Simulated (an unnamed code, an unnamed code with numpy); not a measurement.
# SnO2: deformation potentials from strained cells

Aim: how do the band edges of SnO2 move and split under small strains? The cell was relaxed beforehand at this level; its volume lies 3.7 % under that of the starting entry.

Calculated with the unnamed code; DFT PBEsol, scalar-relativistic, plane waves, PAW; PAW set soft_1.

This is a report of a sequence of runs, with most program output left out.

## 1. Starting point

The structure is cubic, space group Pa-3 (No. 205). The conventional cell has a = 5.111 Å, b = 5.111 Å, c = 5.111 Å, α = 90.00°, β = 90.00°, γ = 90.00°. Nearest to Sn lie 6 O at 2.09 Å. Nearest to O lie 3 Sn at 2.09 Å. Farther neighbours and most contacts between anions are not listed.

## 2. Tight relaxation

The runs that follow take small differences, which need a base closer to rest than an ordinary relaxation gives.

input.yaml

```yaml
crystal:
  lattice:
    - [5.1114958006, 0.0, 0.0]
    - [0.0, 5.1114958006, 0.0]
    - [0.0, 0.0, 5.1114958006]
  atoms:
    - { symbol: Sn, position: [0.0, 0.5, 0.5] }
    - { symbol: Sn, position: [0.5, 0.5, 0.0] }
    - { symbol: Sn, position: [0.5, 0.0, 0.5] }
    - { symbol: Sn, position: [0.0, 0.0, 0.0] }
    - { symbol: O, position: [0.3392684717, 0.1607315283, 0.8392684717] }
    - { symbol: O, position: [0.1607315283, 0.8392684717, 0.3392684717] }
    - { symbol: O, position: [0.8392684717, 0.3392684717, 0.1607315283] }
    - { symbol: O, position: [0.6607315283, 0.6607315283, 0.6607315283] }
    - { symbol: O, position: [0.3392684717, 0.3392684717, 0.3392684717] }
    - { symbol: O, position: [0.1607315283, 0.6607315283, 0.8392684717] }
    - { symbol: O, position: [0.8392684717, 0.1607315283, 0.6607315283] }
    - { symbol: O, position: [0.6607315283, 0.8392684717, 0.1607315283] }
kpoints:
  mp_grid: { grid: [6, 6, 6] }
hamiltonian:
  xc: pbesol
  pseudopotentials: { kind: paw, paw: { folder: soft_1 }, xc_functional: pbe }
scf:
  occupations: { method: fixed }
output:
  forces: true
  stress: true
  eigenvalues: true
basis:
  ecutwfc: 600.0
relax:
  adjacent_minimum: "off"
  f_tol: 0.001
  max_steps: 60
  cell: { stress_tol: 0.01 }
```

Launch:

```
dft run input.yaml --threads 8 --pin off --max-ram 16384MiB --backend cpu --events-out ev --progress --plain --runs-dir out
```

It took 13 s on 8 threads of Arm Neoverse V1, shared host; peak memory 1 GiB.

Little changed from the start: no atom moved by 0.005 Å and no cell edge by 0.1 %.

Numbers from this step:

* free energy: -28285.5236 eV
* pressure: -2.32e-4 GPa
* energy per atom: -2357.1270 eV
* volume per atom: 11.13 Å³/atom
* VBM k: 0, 0.1667, 0.3333
* CBM k: 0, 0, 0
* gap on the ground-state mesh: 0.8478 eV
* direct gap on the ground-state mesh: 0.9286 eV

## 3. Curvature at the band edges

Central differences along 13 directions give the curvature at each extremum. Two step lengths are used, which the caption names.

input.yaml

```yaml
crystal:
  lattice:
    - [5.1113836226, 0.0, 0.0]
    - [0.0, 5.1113836226, 0.0]
    - [0.0, 0.0, 5.1113836226]
  atoms:
    - { symbol: Sn, position: [0.0, 0.5, 0.5] }
    - { symbol: Sn, position: [0.5, 0.5, 0.0] }
    - { symbol: Sn, position: [0.5, 0.0, 0.5] }
    - { symbol: Sn, position: [0.0, 0.0, 0.0] }
    - { symbol: O, position: [0.3392841861, 0.1607158139, 0.8392841861] }
    - { symbol: O, position: [0.1607158139, 0.8392841861, 0.3392841861] }
    - { symbol: O, position: [0.8392841861, 0.3392841861, 0.1607158139] }
    - { symbol: O, position: [0.6607158139, 0.6607158139, 0.6607158139] }
    - { symbol: O, position: [0.3392841861, 0.3392841861, 0.3392841861] }
    - { symbol: O, position: [0.1607158139, 0.6607158139, 0.8392841861] }
    - { symbol: O, position: [0.8392841861, 0.1607158139, 0.6607158139] }
    - { symbol: O, position: [0.6607158139, 0.8392841861, 0.1607158139] }
kpoints:
  mp_grid: { grid: [6, 6, 6] }
hamiltonian:
  xc: pbesol
  pseudopotentials: { kind: paw, paw: { folder: soft_1 }, xc_functional: pbe }
scf:
  occupations: { method: gaussian, width: 0.01 }
  n_extra_bands: 18
output:
  eigenvalues: true
  eigenstates:
    kpoints:
      - [0.0, 0.0, 0.0]
      - [0.006508016, 0.0, 0.0]
      - [0.0, 0.006508016, 0.0]
      - [0.0, 0.0, 0.006508016]
      - [0.004601862, 0.004601862, 0.0]
      - [0.004601862, -0.004601862, 0.0]
      - [0.004601862, 0.0, 0.004601862]
      - [0.004601862, 0.0, -0.004601862]
      [... 98 more points cut here ...]
basis:
  ecutwfc: 600.0
checkpoint:
  read: start.run
  write: ck
  compress: false
  write_wavefunctions: false
  write_every: 100000
```

Elapsed: 18 s, on 8 threads; peak memory 1.3 GiB; 2.2 min of CPU time.

This step gave:

- free energy: -28285.5237 eV
- gap: 0.8412 eV
- least direct gap at the extrema: 0.9286 eV

Principal masses from central differences at 0.008 and 0.03 1/Å; none where several bands meet, where no mass tensor could be fitted or where the gap at the point is too small for a parabola. Band extrema:

```csv
band,point,k1,k2,k3,valleys in the zone,degeneracy,E - E_VBM (eV),direct gap there (eV),m1 (m_e),m2 (m_e),m3 (m_e),DOS mass of one valley (m_e),conductivity mass (m_e),non-parabolicity (1/eV)
conduction,Γ,0,0,0,1,1,0.8412,0.9286,0.131,0.131,0.131,0.131,0.131,-
valence,"(0,0.13,0.39)",0,0.131,0.3935,12,1,0,3.393,1.5,1.83,7.91,2.79,2.24,-
```

The refined gap is 0.841 eV, 7 meV under the value on the ground-state mesh, which misses an extremum.

## 4. Strained cell: uniform, +0.5 %

Uniform scaling of the cell gives the volume potentials and the stiffness against it.

The cell differs from the one that the last finished run ended in (a 5.111 → 5.137 Å, b 5.111 → 5.137 Å, c 5.111 → 5.137 Å).

input.yaml

```yaml
crystal:
  lattice:
    - [5.1369405407, 0.0, 0.0]
    - [0.0, 5.1369405407, 0.0]
    - [0.0, 0.0, 5.1369405407]
  atoms:
    - { symbol: Sn, position: [0.0, 0.5, 0.5] }
    - { symbol: Sn, position: [0.5, 0.5, 0.0] }
    - { symbol: Sn, position: [0.5, 0.0, 0.5] }
    - { symbol: Sn, position: [0.0, 0.0, 0.0] }
    - { symbol: O, position: [0.3392841861, 0.1607158139, 0.8392841861] }
    - { symbol: O, position: [0.1607158139, 0.8392841861, 0.3392841861] }
    - { symbol: O, position: [0.8392841861, 0.3392841861, 0.1607158139] }
    - { symbol: O, position: [0.6607158139, 0.6607158139, 0.6607158139] }
    - { symbol: O, position: [0.3392841861, 0.3392841861, 0.3392841861] }
    - { symbol: O, position: [0.1607158139, 0.6607158139, 0.8392841861] }
    - { symbol: O, position: [0.8392841861, 0.1607158139, 0.6607158139] }
    - { symbol: O, position: [0.6607158139, 0.8392841861, 0.1607158139] }
kpoints:
  mp_grid: { grid: [4, 4, 4] }
hamiltonian:
  xc: pbesol
  pseudopotentials: { kind: paw, paw: { folder: soft_1 }, xc_functional: pbe }
scf:
  occupations: { method: gaussian, width: 0.01 }
  n_extra_bands: 11
output:
  forces: true
  stress: true
  eigenvalues: true
  eigenstates:
    kpoints:
      - [0.0, 0.0, 0.0]
      - [0.0, -0.131018741, -0.393480822]
      - [0.0, -0.131018741, 0.393480822]
      - [-0.393480822, 0.0, -0.131018741]
      - [0.393480822, 0.0, -0.131018741]
      - [-0.131018741, -0.393480822, 0.0]
      - [-0.131018741, 0.393480822, 0.0]
  write_potential: true
  volumetric_format: npy
basis:
  ecutwfc: 600.0
relax:
  adjacent_minimum: "off"
  f_tol: 0.002
  max_steps: 30
```

Wall time 5.2 s (8 threads); peak memory 0.94 GiB; 37 s of CPU time.

Hardly anything moved in the relaxation; the energy changed by under 0.2 meV an atom.

A gap read on the k-mesh alone can miss the band edges.

From the run's Fermi level; bands 1 to 52 are filled. Levels at the listed points:

```csv
k1,k2,k3,band 50 (eV),band 51 (eV),band 52 (eV),band 53 (eV),band 54 (eV),band 55 (eV)
0,0,0,-0.42,-0.42,-0.42,0.3551,5.552,5.552
0,-0.131,-0.3935,-0.692,-0.3754,-0.3376,2.911,4.161,4.548
0,-0.131,0.3935,-0.692,-0.3754,-0.3376,2.911,4.161,4.548
-0.3935,0,-0.131,-0.692,-0.3754,-0.3376,2.911,4.161,4.548
0.3935,0,-0.131,-0.692,-0.3754,-0.3376,2.911,4.161,4.548
-0.131,-0.3935,0,-0.692,-0.3754,-0.3376,2.911,4.161,4.548
-0.131,0.3935,0,-0.692,-0.3754,-0.3376,2.911,4.161,4.548
```

The pressure is -3.09 GPa.

## 5. Strained cell: uniform, -0.5 %

The opposite sign, so that central differences cancel the even orders.

The cell differs from the one that the last finished run ended in (a 5.137 → 5.086 Å, b 5.137 → 5.086 Å, c 5.137 → 5.086 Å).

Edit input.yaml of step 4 so:

```diff
@@ -2,5 +2,5 @@
   lattice:
-    - [5.1369405407, 0.0, 0.0]
-    - [0.0, 5.1369405407, 0.0]
-    - [0.0, 0.0, 5.1369405407]
+    - [5.0858267045, 0.0, 0.0]
+    - [0.0, 5.0858267045, 0.0]
+    - [0.0, 0.0, 5.0858267045]
   atoms:
```

Run time: 5.2 s. Hardware: 8 threads; peak memory 0.92 GiB; 37 s of CPU time.

No atom moved by 0.005 Å in the relaxation.

From the run's Fermi level; bands 1 to 52 are filled. Levels at the listed points:

```csv
k1,k2,k3,band 50 (eV),band 51 (eV),band 52 (eV),band 53 (eV),band 54 (eV),band 55 (eV)
0,0,0,-0.5769,-0.5769,-0.5769,0.5109,5.732,5.732
0,-0.131,-0.3935,-0.8542,-0.5281,-0.4842,3.056,4.321,4.672
0,-0.131,0.3935,-0.8542,-0.5281,-0.4842,3.056,4.321,4.672
-0.3935,0,-0.131,-0.8542,-0.5281,-0.4842,3.056,4.321,4.672
0.3935,0,-0.131,-0.8542,-0.5281,-0.4842,3.056,4.321,4.672
-0.131,-0.3935,0,-0.8542,-0.5281,-0.4842,3.056,4.321,4.672
-0.131,0.3935,0,-0.8542,-0.5281,-0.4842,3.056,4.321,4.672
```

The pressure is 3.27 GPa.

## 6. Strained cell: along z, +0.5 %

A stretch along z lowers the symmetry: it can split degenerate edges and shift valleys on the z axis against those on x and y.

The cell differs from the one that the last finished run ended in (a 5.086 → 5.111 Å, b 5.086 → 5.111 Å, c 5.086 → 5.137 Å).

Edit input.yaml of step 5 so:

```diff
@@ -2,5 +2,5 @@
   lattice:
-    - [5.0858267045, 0.0, 0.0]
-    - [0.0, 5.0858267045, 0.0]
-    - [0.0, 0.0, 5.0858267045]
+    - [5.1113836226, 0.0, 0.0]
+    - [0.0, 5.1113836226, 0.0]
+    - [0.0, 0.0, 5.1369405407]
   atoms:
```

It took 14 s on 8 threads; peak memory 1 GiB.

Hardly anything moved in the relaxation; the energy changed by under 0.2 meV an atom.

From the run's Fermi level; bands 1 to 52 are filled. Levels at the listed points:

```csv
k1,k2,k3,band 50 (eV),band 51 (eV),band 52 (eV),band 53 (eV),band 54 (eV),band 55 (eV)
0,0,0,-0.4882,-0.473,-0.4626,0.4014,5.588,5.612
0,-0.131,-0.3935,-0.7487,-0.4215,-0.3814,2.957,4.22,4.577
0,-0.131,0.3935,-0.7487,-0.4215,-0.3814,2.957,4.22,4.577
-0.3935,0,-0.131,-0.7374,-0.4322,-0.3952,2.955,4.203,4.594
0.3935,0,-0.131,-0.7374,-0.4322,-0.3952,2.955,4.203,4.594
-0.131,-0.3935,0,-0.7589,-0.4317,-0.3898,2.955,4.208,4.587
-0.131,0.3935,0,-0.7589,-0.4317,-0.3898,2.955,4.208,4.587
```

## 7. Strained cell: along z, -0.5 %

The same strain reversed: the difference of the two runs gives the linear term.

The cell differs from the one that the last finished run ended in (c 5.137 → 5.086 Å).

Edit input.yaml of step 6 so:

```diff
@@ -4,3 +4,3 @@
     - [0.0, 5.1113836226, 0.0]
-    - [0.0, 0.0, 5.1369405407]
+    - [0.0, 0.0, 5.0858267045]
   atoms:
```

Run time: 14 s. Hardware: 8 threads; peak memory 1 GiB.

Hardly anything moved in the relaxation; the energy changed by under 0.2 meV an atom.

From the run's Fermi level; bands 1 to 52 are filled. Levels at the listed points:

```csv
k1,k2,k3,band 50 (eV),band 51 (eV),band 52 (eV),band 53 (eV),band 54 (eV),band 55 (eV)
0,0,0,-0.538,-0.5276,-0.5114,0.4542,5.651,5.666
0,-0.131,-0.3935,-0.8008,-0.4861,-0.4443,3.003,4.255,4.637
0,-0.131,0.3935,-0.8008,-0.4861,-0.4443,3.003,4.255,4.637
-0.3935,0,-0.131,-0.8123,-0.4747,-0.4299,3.005,4.272,4.619
0.3935,0,-0.131,-0.8123,-0.4747,-0.4299,3.005,4.272,4.619
-0.131,-0.3935,0,-0.7901,-0.4754,-0.4358,3.005,4.267,4.626
-0.131,0.3935,0,-0.7901,-0.4754,-0.4358,3.005,4.267,4.626
```

## 8. Strained cell: shear along [111], +0.5 %

A shear along [111] gives the trigonal potential and C44. The ions follow it, since the sublattices can shift against each other.

The cell differs from the one that the last finished run ended in (c 5.086 → 5.112 Å, α 90.0 → 89.4°, β 90.0 → 89.4°, γ 90.0 → 89.4°).

Edit input.yaml of step 7 so:

```diff
@@ -2,5 +2,5 @@
   lattice:
-    - [5.1113836226, 0.0, 0.0]
-    - [0.0, 5.1113836226, 0.0]
-    - [0.0, 0.0, 5.0858267045]
+    - [5.1113836226, 0.0255569181, 0.0255569181]
+    - [0.0255569181, 5.1113836226, 0.0255569181]
+    - [0.0255569181, 0.0255569181, 5.1113836226]
   atoms:
```

Elapsed: 13 s, on 8 threads; peak memory 0.95 GiB.

From the run's Fermi level; bands 1 to 52 are filled. Levels at the listed points:

```csv
k1,k2,k3,band 50 (eV),band 51 (eV),band 52 (eV),band 53 (eV),band 54 (eV),band 55 (eV)
0,0,0,-0.5591,-0.4804,-0.4804,0.4217,5.61,5.61
0,-0.131,-0.3935,-0.7826,-0.4662,-0.4066,2.971,4.227,4.584
0,-0.131,0.3935,-0.7798,-0.4591,-0.4172,2.974,4.233,4.616
-0.3935,0,-0.131,-0.7826,-0.4662,-0.4066,2.971,4.227,4.584
0.3935,0,-0.131,-0.7798,-0.4591,-0.4172,2.974,4.233,4.616
-0.131,-0.3935,0,-0.7826,-0.4662,-0.4066,2.971,4.227,4.584
-0.131,0.3935,0,-0.7798,-0.4591,-0.4172,2.974,4.233,4.616
```

## 9. Strained cell: shear along [111], -0.5 %

The cell differs from the one that the last finished run ended in (α 89.4 → 90.6°, β 89.4 → 90.6°, γ 89.4 → 90.6°).

Edit input.yaml of step 8 so:

```diff
@@ -2,5 +2,5 @@
   lattice:
-    - [5.1113836226, 0.0255569181, 0.0255569181]
-    - [0.0255569181, 5.1113836226, 0.0255569181]
-    - [0.0255569181, 0.0255569181, 5.1113836226]
+    - [5.1113836226, -0.0255569181, -0.0255569181]
+    - [-0.0255569181, 5.1113836226, -0.0255569181]
+    - [-0.0255569181, -0.0255569181, 5.1113836226]
   atoms:
```

Wall time 13 s (8 threads); peak memory 0.95 GiB.

From the run's Fermi level; bands 1 to 52 are filled. Levels at the listed points:

```csv
k1,k2,k3,band 50 (eV),band 51 (eV),band 52 (eV),band 53 (eV),band 54 (eV),band 55 (eV)
0,0,0,-0.532,-0.532,-0.4589,0.4206,5.586,5.654
0,-0.131,-0.3935,-0.7802,-0.4599,-0.4185,2.973,4.233,4.614
0,-0.131,0.3935,-0.7855,-0.4701,-0.4056,2.97,4.225,4.585
-0.3935,0,-0.131,-0.7802,-0.4599,-0.4185,2.973,4.233,4.614
0.3935,0,-0.131,-0.7855,-0.4701,-0.4056,2.97,4.225,4.585
-0.131,-0.3935,0,-0.7802,-0.4599,-0.4185,2.973,4.233,4.614
-0.131,0.3935,0,-0.7855,-0.4701,-0.4056,2.97,4.225,4.585
```

## 10. Deformation potentials

Levels of different cells share no zero. Differences between bands need none; single edges are taken against the potential at the nuclei.

This step: DFT PBEsol, scalar-relativistic, plane waves, PAW; PAW set soft_1 (unnamed code with numpy post-processing).

Numbers from this step:

```yaml
bulk_modulus: 212.2 GPa
conduction_volume_potential: -8.513 eV, from the electrostatic potential at the nuclei
valence_volume_potential: 1.566 eV, from the electrostatic potential at the nuclei
c11: 343.9 GPa
c12: 145.3 GPa
c44: 109.7 GPa
effective_acoustic_potentials: 8.51 eV, electrons, as the scattering model takes them: the volume part, with a shear part where a uniaxial potential or b and d were obtained; below cubic symmetry the r.m.s. over the strain directions that were run, each counted once
volume_deformation_potential_of_the_gap: -10.08 eV, dE_gap/dlnV
pressure_coefficient_of_the_gap: 47.5 meV/GPa
```

Central differences at +-0.005; hydro per unit volume strain; trig: xy = yz = xz; mean over a degenerate set; potential at the nuclei: smooth potential under a Gaussian of 0.2 Å, mean over atoms; neither reference gives absolute potentials. Deformation, by row:

```csv
strain,band,point,kx (Å⁻¹),ky (Å⁻¹),kz (Å⁻¹),"dE/d(strain), from the electrostatic potential at the nuclei (eV)",the same from the deepest semicore band (eV),lowest branch less the mean (eV),highest branch less the mean (eV)
hydro,conduction,Γ,0,0,0,-8.513,-,-,-
hydro,valence,"(0,0.13,0.39)",0,-0.161,-0.484,1.566,-,-,-
zz,conduction,Γ,0,0,0,-8.531,-,-,-
zz,valence,"(0,0.13,0.39)",0,-0.161,-0.484,3.034,-,-,-
zz,valence,"(0,0.13,0.39)",-0.484,0,-0.161,0.215,-,-,-
zz,valence,"(0,0.13,0.39)",-0.161,-0.484,0,1.346,-,-,-
trig,conduction,Γ,0,0,0,0.012,-,-,-
trig,valence,"(0,0.13,0.39)",0,-0.161,-0.484,1.096,-,-,-
trig,valence,"(0,0.13,0.39)",0,-0.161,0.484,-1.25,-,-,-
```

One per cent more volume, by uniform scaling, moves the gap of 0.84 eV by -101 meV.

## 11. Summary of results

- bulk modulus: 212.2 GPa
- conduction volume potential: -8.513 eV, from the electrostatic potential at the nuclei
- valence volume potential: 1.566 eV, from the electrostatic potential at the nuclei
- C11: 343.9 GPa
- C12: 145.3 GPa
- C44: 109.7 GPa
- effective acoustic potentials: 8.51 eV, electrons, as the scattering model takes them: the volume part, with a shear part where a uniaxial potential or b and d were obtained; below cubic symmetry the r.m.s. over the strain directions that were run, each counted once
- volume deformation potential of the gap: -10.08 eV, dE_gap/dlnV
- pressure coefficient of the gap: 47.5 meV/GPa

In words: The gap changes by -10.08 eV per unit of uniform volume strain, and by 48 meV per GPa of hydrostatic pressure. Uniform shrinking of the cell opens the gap. Differences between bands need no reference. Shifts of a single edge depend on the reference, and the one used here is not absolute. Spin–orbit coupling is left out, which can shift and split bands of the heavier elements. The PAW files were made for PBE, whichever functional acts on the valence electrons.

[Launcher and loader lines and one remark on files are left out of these logs.]

[Logs are printed without paths, hosts, clocks, repeated set-up lines and the standing remarks that a program may print on its own settings, such as how far it seeks lower states.]

[Hosts, paths, dates, database ids (printed as entryN), source tags and the programs' standing remarks are cut or masked in the printed files.]
